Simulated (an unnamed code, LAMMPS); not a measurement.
# Ionic liquid BMIM+ FSI- at 450 K (204 atoms): a short ab initio trajectory

Aim: follow ionic liquid BMIM+ FSI- at 450 K (204 atoms) for a short time with forces from DFT, then look at structure and electrons in the last frame.

Main program and level: unnamed code; Kohn-Sham DFT, PBE+D3(BJ), PAW (set soft_2), plane waves.

**1. The structure**

The cell holds 204 atoms: 48 C, 18 N, 90 H, 12 S, 24 O and 12 F. Its edges and angles: a = 13.298 Å, b = 13.298 Å, c = 13.298 Å, α = 90.0°, β = 90.0°, γ = 90.0°. 6 BMIM+, 6 FSI- placed at random, at 1.35 g/cm³; overlaps pushed apart, then 10 ps at 700 K with MMFF94 bonds, angles, torsions, charges and radii (Halgren, J. Comput. Chem. 17, 490 (1996)) in harmonic and 12-6 forms; charges of ions scaled by 0.8. Snapshot after 30 ps at 450 K and fixed volume.

What the set-up can't give: The network of contacts between molecules at the start is that of the classical potential that made the cell. The density was typed from a rule of thumb and may lie off the real one at this temperature. The Brillouin zone is sampled at Γ only, in a cell whose shortest periodic width is 13 Å.

**2. The classical run that made the cell**

A classical potential makes the cell.

This step: classical MD, MMFF94 bonds, angles, torsions, charges and radii (Halgren, J. Comput. Chem. 17, 490 (1996)) in harmonic and 12-6 forms; charges of ions scaled by 0.8 (LAMMPS 22 Jul 2025 - Update 4).

The input, in.lmp:

```
# ionic liquid BMIM+ FSI-
units real
atom_style full
boundary p p p
bond_style harmonic
angle_style harmonic
dihedral_style opls
improper_style harmonic
special_bonds lj 0 0 0.5 coul 0 0 0.75
read_data data.lmp
neigh_modify delay 0 every 1 check yes one 4000
comm_modify cutoff 12.0
timestep 0.5
thermo_style custom step time temp pe press density
thermo_modify norm yes
# push overlapping molecules apart
pair_style soft 2.6
pair_coeff * * 0.0
variable a equal ramp(1,60)
fix ad all adapt 1 pair soft a * * v_a
velocity all create 700 298124 mom yes dist gaussian
fix lim all nve/limit 0.03
fix lan all langevin 700 700 50 298125 zero yes
thermo 1000
run 3000 post no
unfix ad
pair_style lj/cut/coul/long 9.0
pair_modify mix arithmetic tail yes
pair_coeff 1 1 0.0678 3.3680   # C
pair_coeff 2 2 0.0721 3.1460   # N
pair_coeff 3 3 0.0678 3.5860   # C
pair_coeff 4 4 0.0678 3.3270   # C
pair_coeff 5 5 0.0216 2.5400   # H
pair_coeff 6 6 0.0721 3.5530   # N
# [... 21 lines left out ...]
compute msd all msd com yes
thermo 7500
fix md all nvt temp 450 450 100
run 30000 post no
print "== T450: mean square displacement over the hold $(c_msd[4]:%.2f) A^2"
unfix md
uncompute msd
write_dump all custom T450.dump id type xs ys zs modify sort id
```

Run with:

```sh
> lmp -in in.lmp -log none -nocite
```

Numbers of over 12 decimals in the logs are rounded to 6 here.

The log of the run:

```text
LAMMPS (22 Jul 2025 - Update 4)
Reading data file ...
  orthogonal box = (0 0 0) to (13.29799 13.29799 13.29799)
  204 atoms
  orthogonal box = (0 0 0) to (13.29799 13.29799 13.29799)
  198 bonds
  348 angles
  318 dihedrals
  30 impropers
   Step          Time           Temp          PotEng         Press         Density
         0   0              700            0.46606227    -3835.2271      1.3530009
      1000   500            602.31466      2.2175874      17495.536      1.3530009
      2000   1000           582.70947      2.0070335      17522.013      1.3530009
      3000   1500           611.81427      2.0627356      30885.434      1.3530009
[... 29 lines left out ...]
   Step          Time           Temp          PotEng         Press         Density
[... 4 lines left out ...]
   Step          Time           Temp          PotEng         Press         Density
[... 2 lines left out ...]
     30000   29000          480.28879     -1.3123344      3997.4672      1.3530009
     37500   36500          415.79598     -1.2366771     -796.77883      1.3530009
     45000   44000          431.86926     -1.314738       9827.6958      1.3530009
     47000   46000          457.59614     -1.1946211     -87.551935      1.3530009
== T450: mean square displacement over the hold 15.80 A^2
```

The input also reads data.lmp (atoms, bonds and types; not printed here).

**3. Single point at the start**

The forces at the start show how far the geometry lies from a minimum of this functional.

The input, input.yaml:

```yaml
crystal:
  lattice:
    - [13.29799, 0.0, 0.0]
    - [0.0, 13.29799, 0.0]
    - [0.0, 0.0, 13.29799]
  atoms:
    - { symbol: C, position: [0.61926, 0.15964, 0.91608] }
    - { symbol: C, position: [0.50125, 0.17583, 0.93007] }
    - { symbol: C, position: [0.45411, 0.07709, 0.9443] }
    - { symbol: C, position: [0.35735, 0.0662, 0.00291] }
    - { symbol: "N", position: [0.27111, 0.07887, 0.93964] }
    - { symbol: C, position: [0.22312, 0.01552, 0.87476] }
    - { symbol: C, position: [0.14197, 0.06665, 0.83224] }
    - { symbol: "N", position: [0.14025, 0.16162, 0.88482] }
    - { symbol: C, position: [0.05818, 0.23431, 0.88796] }
    - { symbol: C, position: [0.22203, 0.16715, 0.93985] }
    - { symbol: H, position: [0.6487, 0.17369, 0.9891] }
    - { symbol: H, position: [0.63967, 0.08392, 0.8814] }
    - { symbol: H, position: [0.65646, 0.2126, 0.86765] }
    - { symbol: H, position: [0.45823, 0.20768, 0.86372] }
    - { symbol: H, position: [0.48333, 0.23179, 0.98826] }
    - { symbol: H, position: [0.50685, 0.04334, 0.99498] }
    - { symbol: H, position: [0.44848, 0.04029, 0.87684] }
    - { symbol: H, position: [0.34811, 0.99134, 0.02888] }
    - { symbol: H, position: [0.35794, 0.11934, 0.0637] }
    - { symbol: H, position: [0.25037, 0.94022, 0.86249] }
    - { symbol: H, position: [0.07627, 0.04855, 0.79004] }
    - { symbol: H, position: [0.0271, 0.23631, 0.81158] }
    - { symbol: H, position: [0.00414, 0.21204, 0.9448] }
    - { symbol: H, position: [0.09456, 0.30648, 0.90002] }
    - { symbol: H, position: [0.24079, 0.22565, 0.99241] }
    - { symbol: C, position: [0.31458, 0.8666, 0.21411] }
    - { symbol: C, position: [0.40802, 0.92793, 0.25233] }
    - { symbol: C, position: [0.48775, 0.8547, 0.27322] }
    - { symbol: C, position: [0.56697, 0.89162, 0.34911] }
    - { symbol: "N", position: [0.61937, 0.98152, 0.31065] }
    - { symbol: C, position: [0.69008, 0.98458, 0.23107] }
    - { symbol: C, position: [0.7145, 0.08829, 0.22701] }
    [... 166 atom lines left out ...]
    - { symbol: O, position: [0.58213, 0.64627, 0.26688] }
    - { symbol: F, position: [0.75314, 0.5986, 0.24136] }
    - { symbol: S, position: [0.62356, 0.62287, 0.05257] }
    - { symbol: O, position: [0.68413, 0.70683, 0.077] }
    - { symbol: O, position: [0.5236, 0.6468, 0.00881] }
    - { symbol: F, position: [0.67197, 0.56647, 0.95824] }
kpoints:
  mp_grid: { grid: [1, 1, 1] }
hamiltonian:
  xc: pbe
  dispersion: d3bj
scf:
  occupations: { method: gaussian, width: 0.025 }
output:
  forces: true
```

Run with:

```sh
> dft run input.yaml --threads 4 --pin off --max-ram 8192MiB --backend cpu --events-out ev --progress --plain --runs-dir out
```

The log of the run:

```text
Engine: dft, aarch64-unknown-linux-gnu
Pseudopotentials: kind: paw
Pseudopotential: C, paw, valence charge 4, recommended cutoff 420 eV (normal), C.paw
Pseudopotential: N, paw, valence charge 5, recommended cutoff 420 eV (normal), N.paw
Pseudopotential: H, paw, valence charge 1, recommended cutoff 420 eV (normal), H.paw
Pseudopotential: S, paw, valence charge 6, recommended cutoff 420 eV (normal), S.paw
Pseudopotential: O, paw, valence charge 6, recommended cutoff 420 eV (normal), O.paw
Pseudopotential: F, paw, valence charge 7, recommended cutoff 420 eV (normal), F.paw
Functional definition: PBE
  parameter kappa = 0.804
  parameter beta = 0.066725
  exchange = pbe_x(kappa = kappa, mu = beta*pi^2/3)
  correlation = pbe_c(beta = beta)
Crystal: 204 atoms, lattice volume = 2351.571 Å³
Basis set: ecut = 420 eV, 45961 PW (Γ), exchange–correlation on 180×180×180 points (8 copies of the dense FFT grid, shifted against one another)
Bands: 540, of which v1, the nominal top of the filled ones, is band 336 counted from 1 (335 counted from 0)
Symmetry: 1 space group operations
Space group: P1 (ITA 1), of the structure as read, at distance tolerance 1.3e-4 Å
k-points: 1
Non-local potential: C, projectors of the file, l = 0: 2, l = 1: 2, l = 2: 1
Non-local potential: N, projectors of the file, l = 0: 2, l = 1: 2, l = 2: 1
Non-local potential: H, projectors of the file, l = 0: 2, l = 1: 1
Non-local potential: S, projectors of the file, l = 0: 2, l = 1: 2, l = 2: 2
Non-local potential: O, projectors of the file, l = 0: 2, l = 1: 2, l = 2: 1
Non-local potential: F, projectors of the file, l = 0: 2, l = 1: 2, l = 2: 1
PAW form: soft (Blöchl's): semilocal exchange-correlation on the pseudo side does not see the compensation charge
PAW one-centre angular grid: C, 110 points (default); XC on 64 Gauss nodes
PAW one-centre angular grid: N, 110 points (default); XC on 64 Gauss nodes
PAW one-centre angular grid: H, 110 points (default); XC on 64 Gauss nodes
PAW one-centre angular grid: S, 110 points (default); XC on 64 Gauss nodes
PAW one-centre angular grid: O, 110 points (default); XC on 64 Gauss nodes
PAW one-centre angular grid: F, 110 points (default); XC on 64 Gauss nodes
Initial density: superposition of atomic densities (neutral atoms: chi_scale 0, normalization atom), corrected by the library's trained network
Initial wavefunctions: pseudopotential atomic-orbital guess
Functional: x = pbe(κ = 0.804, μ = 0.219515), c = pbe(β = 0.066725)
SCF iter   1: F=—  HF=-54515.874883 eV  |F-HF|=—  |Δ(HF+E_count)|=         —  Δρ=6.20e-3  dr2=2.08e0  ethr=1.77e-3  ⟨swp⟩=6.0  Hψ=2627  notcnv=0  defer=62
preconditioner: auto → Resta (q_TF=auto, 2.214 Å⁻¹)  ε∞=2.5  [insulator: Δε(μ)=3.642 eV  Ē_g=15.810 eV  σ=0.025 eV  W_gap=1.00  n_scr=436 (ndim 8)  ℏωp=19.5 eV  f_vac=0.268  D(μ)=0.00/eV (n_scr^D=0)  ε∞_Penn≈2.5]
SCF iter   2: F=—  HF=-54515.262993 eV  |F-HF|=—  |Δ(HF+E_count)|=   6.12e-1  Δρ=3.27e-3  dr2=5.10e-1  ethr=3.09e-4  ⟨swp⟩=2.0  Hψ=690  notcnv=0  defer=198
SCF iter   3: F=—  HF=-54515.150317 eV  |F-HF|=—  |Δ(HF+E_count)|=   1.13e-1  Δρ=2.04e-3  dr2=1.60e-1  ethr=7.58e-5  ⟨swp⟩=4.0  Hψ=670  notcnv=0  defer=47
automatic band count: iteration 3 solves 389 bands in place of 540: the levels show a gap, and the empty bands left out lie too high to hold charge; the band table lists the bands solved (type scf.n_extra_bands for more)
SCF iter   4: F=—  HF=-54515.104046 eV  |F-HF|=—  |Δ(HF+E_count)|=   4.63e-2  Δρ=7.93e-4  dr2=1.95e-2  ethr=2.38e-5  ⟨swp⟩=2.0  Hψ=771  notcnv=0  defer=49
SCF iter   5: F=—  HF=-54515.100681 eV  |F-HF|=—  |Δ(HF+E_count)|=   3.37e-3  Δρ=5.03e-4  dr2=5.81e-3  ethr=2.90e-6  ⟨swp⟩=2.0  Hψ=662  notcnv=0  defer=49
SCF iter   6: F=—  HF=-54515.099808 eV  |F-HF|=—  |Δ(HF+E_count)|=   8.73e-4  Δρ=1.80e-4  dr2=8.38e-4  ethr=8.64e-7  ⟨swp⟩=3.0  Hψ=663  notcnv=0  defer=49
SCF iter   7: F=—  HF=-54515.099779 eV  |F-HF|=—  |Δ(HF+E_count)|=   2.89e-5  Δρ=5.90e-5  dr2=9.04e-5  ethr=1.25e-7  ⟨swp⟩=3.0  Hψ=648  notcnv=0  defer=49
SCF iter   8: F=—  HF=-54515.100382 eV  |F-HF|=—  |Δ(HF+E_count)|=   6.02e-4  Δρ=3.45e-5  dr2=2.64e-5  ethr=1.35e-8  ⟨swp⟩=3.0  Hψ=663  notcnv=0  defer=49
SCF iter   9: F=—  HF=-54515.100382 eV  |F-HF|=—  |Δ(HF+E_count)|=   8.14e-8  Δρ=9.96e-6  dr2=2.63e-6  ethr=3.93e-9  ⟨swp⟩=3.0  Hψ=663  notcnv=0  defer=49
SCF iter  10: F=—  HF=-54515.100382 eV  |F-HF|=—  |Δ(HF+E_count)|=   3.22e-7  Δρ=4.49e-6  dr2=5.28e-7  ethr=3.91e-10  ⟨swp⟩=2.0  Hψ=662  notcnv=0  defer=49
SCF iter  11: F=-54515.100382 eV  HF=-54515.100382 eV  |F-HF|=1.06e-8  |Δ(HF+E_count)|=   1.07e-8  Δρ=1.70e-6  dr2=7.35e-8  ethr=1.49e-11  ⟨swp⟩=3.0  Hψ=1468  notcnv=0
SCF 1 converged in 11 iterations: F = -54515.100382 eV  dr2 = 7.35e-8
  greatest PAW one-centre occupation: 0.938 electrons in one spin orbital (limit 2), on the F atom at site 163 (counted from 0), in its partial waves of l = 0
SCF converged after 11 iterations
Free energy (F): -54515.100382 eV
Harris-Foulkes:  -54515.100382 eV  (|F-HF|=1.06e-8)
Internal energy: -54515.100382 eV  (E = F + TS)
E sigma→0 (E₀):  -54515.100382 eV
Fermi energy:    1.779308 eV
--- Per-component energies (eV) ---
  E_band       = -5537.532774
  E_kinetic    = 16149.347237
  E_local      = -58708.493676  (includes V_loc(G=0)·N_el)
  E_nonlocal   = 4637.762504
  E_hartree    = 22337.458540
  E_xc         = -8095.041399
  E_vxc        = -9816.213689  (∫ρ·V_xc dr)
  E_paw        = -20537.327151  (= ΣΔE_a)
  E_vpaw       = -2474.807128  (= ΣTr[D̂ρ^β])
  E_aug_tail   = -0.039341  (compensation charges beyond the density's cutoff)
  E_ewald      = -10286.488052
  E_disp       = -12.279044  (pairwise vdW)
  E_smearing   = -0.000000  (= −TS)
  E_closure    = 0.000000  (closes the sum)
  Σ components = -54515.100382   (vs F -54515.100382, Δ=0.00e0)
--- Forces (eV/Å), atoms counted from 1 ---
  atom   1  C     -1.61506211    -0.45701797    -1.06305396
  atom   2  C     -0.00863701     1.88420754    -2.29243681
  atom   3  C      0.15538165    -0.01778341     3.41115270
  atom   4  C      0.64281235    -0.20001994    -1.22414771
  atom   5  N     -1.18106767     1.94631272    -0.28434304
  atom   6  C     -0.75730234     0.09225290    -1.10850458
  atom   7  C      0.81167243     1.31156592     2.49566318
  atom   8  N     -0.03895065    -1.74150791    -1.62470156
  atom   9  C      0.73801792     0.00918459    -1.33253728
  atom  10  C      0.08598735    -0.15646902     1.18635326
  atom  11  H      0.81458521    -0.45233368     0.95829853
  atom  12  H     -0.48654927     0.88878062     0.97799069
  atom  13  H     -0.01485751     0.75818081    -0.42386293
  atom  14  H      1.09768414     0.16290232     0.19289559
[...]
atom 203  O      1.11988723    -0.43095645     1.26944511
  atom 204  F      0.02958694     0.98096364    -1.03560880
  max |Σ_I F_I| component: 1.41e-4 eV/Å
```

Run time: 29 s. Hardware: 4 threads of Arm Neoverse V2, shared host; peak memory 3.4 GiB.

Reading the cycles: dr2 is the Hartree energy of the density residual (eV), the measure of convergence; HF is the Harris–Foulkes estimate of the energy, which meets the free energy F at convergence.

Read from the output:

```
free energy            : -54515.1004 eV
free energy per atom   : -267.2309 eV/atom
SCF cycles             : 11
r.m.s. force component : 1.238 eV/Å
longest force          : 6.521 eV/Å
Fermi energy           : 1.779 eV
```

The r.m.s. force component of 1.2 eV/Å sets the starting point.

Neighbours are counted within 1.34 Å (H-C), 1.85 Å (C-C), 1.79 Å (C-N), 1.93 Å (O-S), 2.08 Å (N-S), 1.98 Å (F-S).

Length of the force by element and coordination:

| element | coordination | atoms | mean length of the force (eV/Å) | spread | least | most |
| --- | --- | --- | --- | --- | --- | --- |
| C | all | 48 | 2.33 | 0.797 | 0.918 | 4.27 |
| C | 3 | 18 | 2.18 | 0.7 | 0.954 | 3.67 |
| C | 4 | 30 | 2.41 | 0.838 | 0.918 | 4.27 |
| F | all | 12 | 1.57 | 0.837 | 0.802 | 4.13 |
| H | all | 90 | 1.32 | 0.75 | 0.180 | 4.71 |
| N | all | 18 | 2.19 | 1.26 | 0.363 | 5.23 |
| N | 2 | 6 | 2.30 | 1.67 | 0.363 | 5.23 |
| N | 3 | 12 | 2.14 | 0.989 | 0.682 | 4.48 |
| O | all | 24 | 1.47 | 0.803 | 0.552 | 4.48 |
| S | all | 12 | 4.07 | 1.36 | 1.96 | 6.52 |

(Part 1 of 3 ends here.)

[Logs are printed without paths, hosts, clocks, repeated set-up lines and the standing remarks that a program may print on its own settings, such as how far it seeks lower states.]

[Hosts, paths, dates, database ids (printed as entryN), source tags and the programs' standing remarks are cut or masked in the printed files.]

[The MMFF94 radii named for the starting cell were scaled by 0.96; in molecules described by MMFF94, hydrogen bound to N, O or S took a small fixed 12-6 site in their place.]
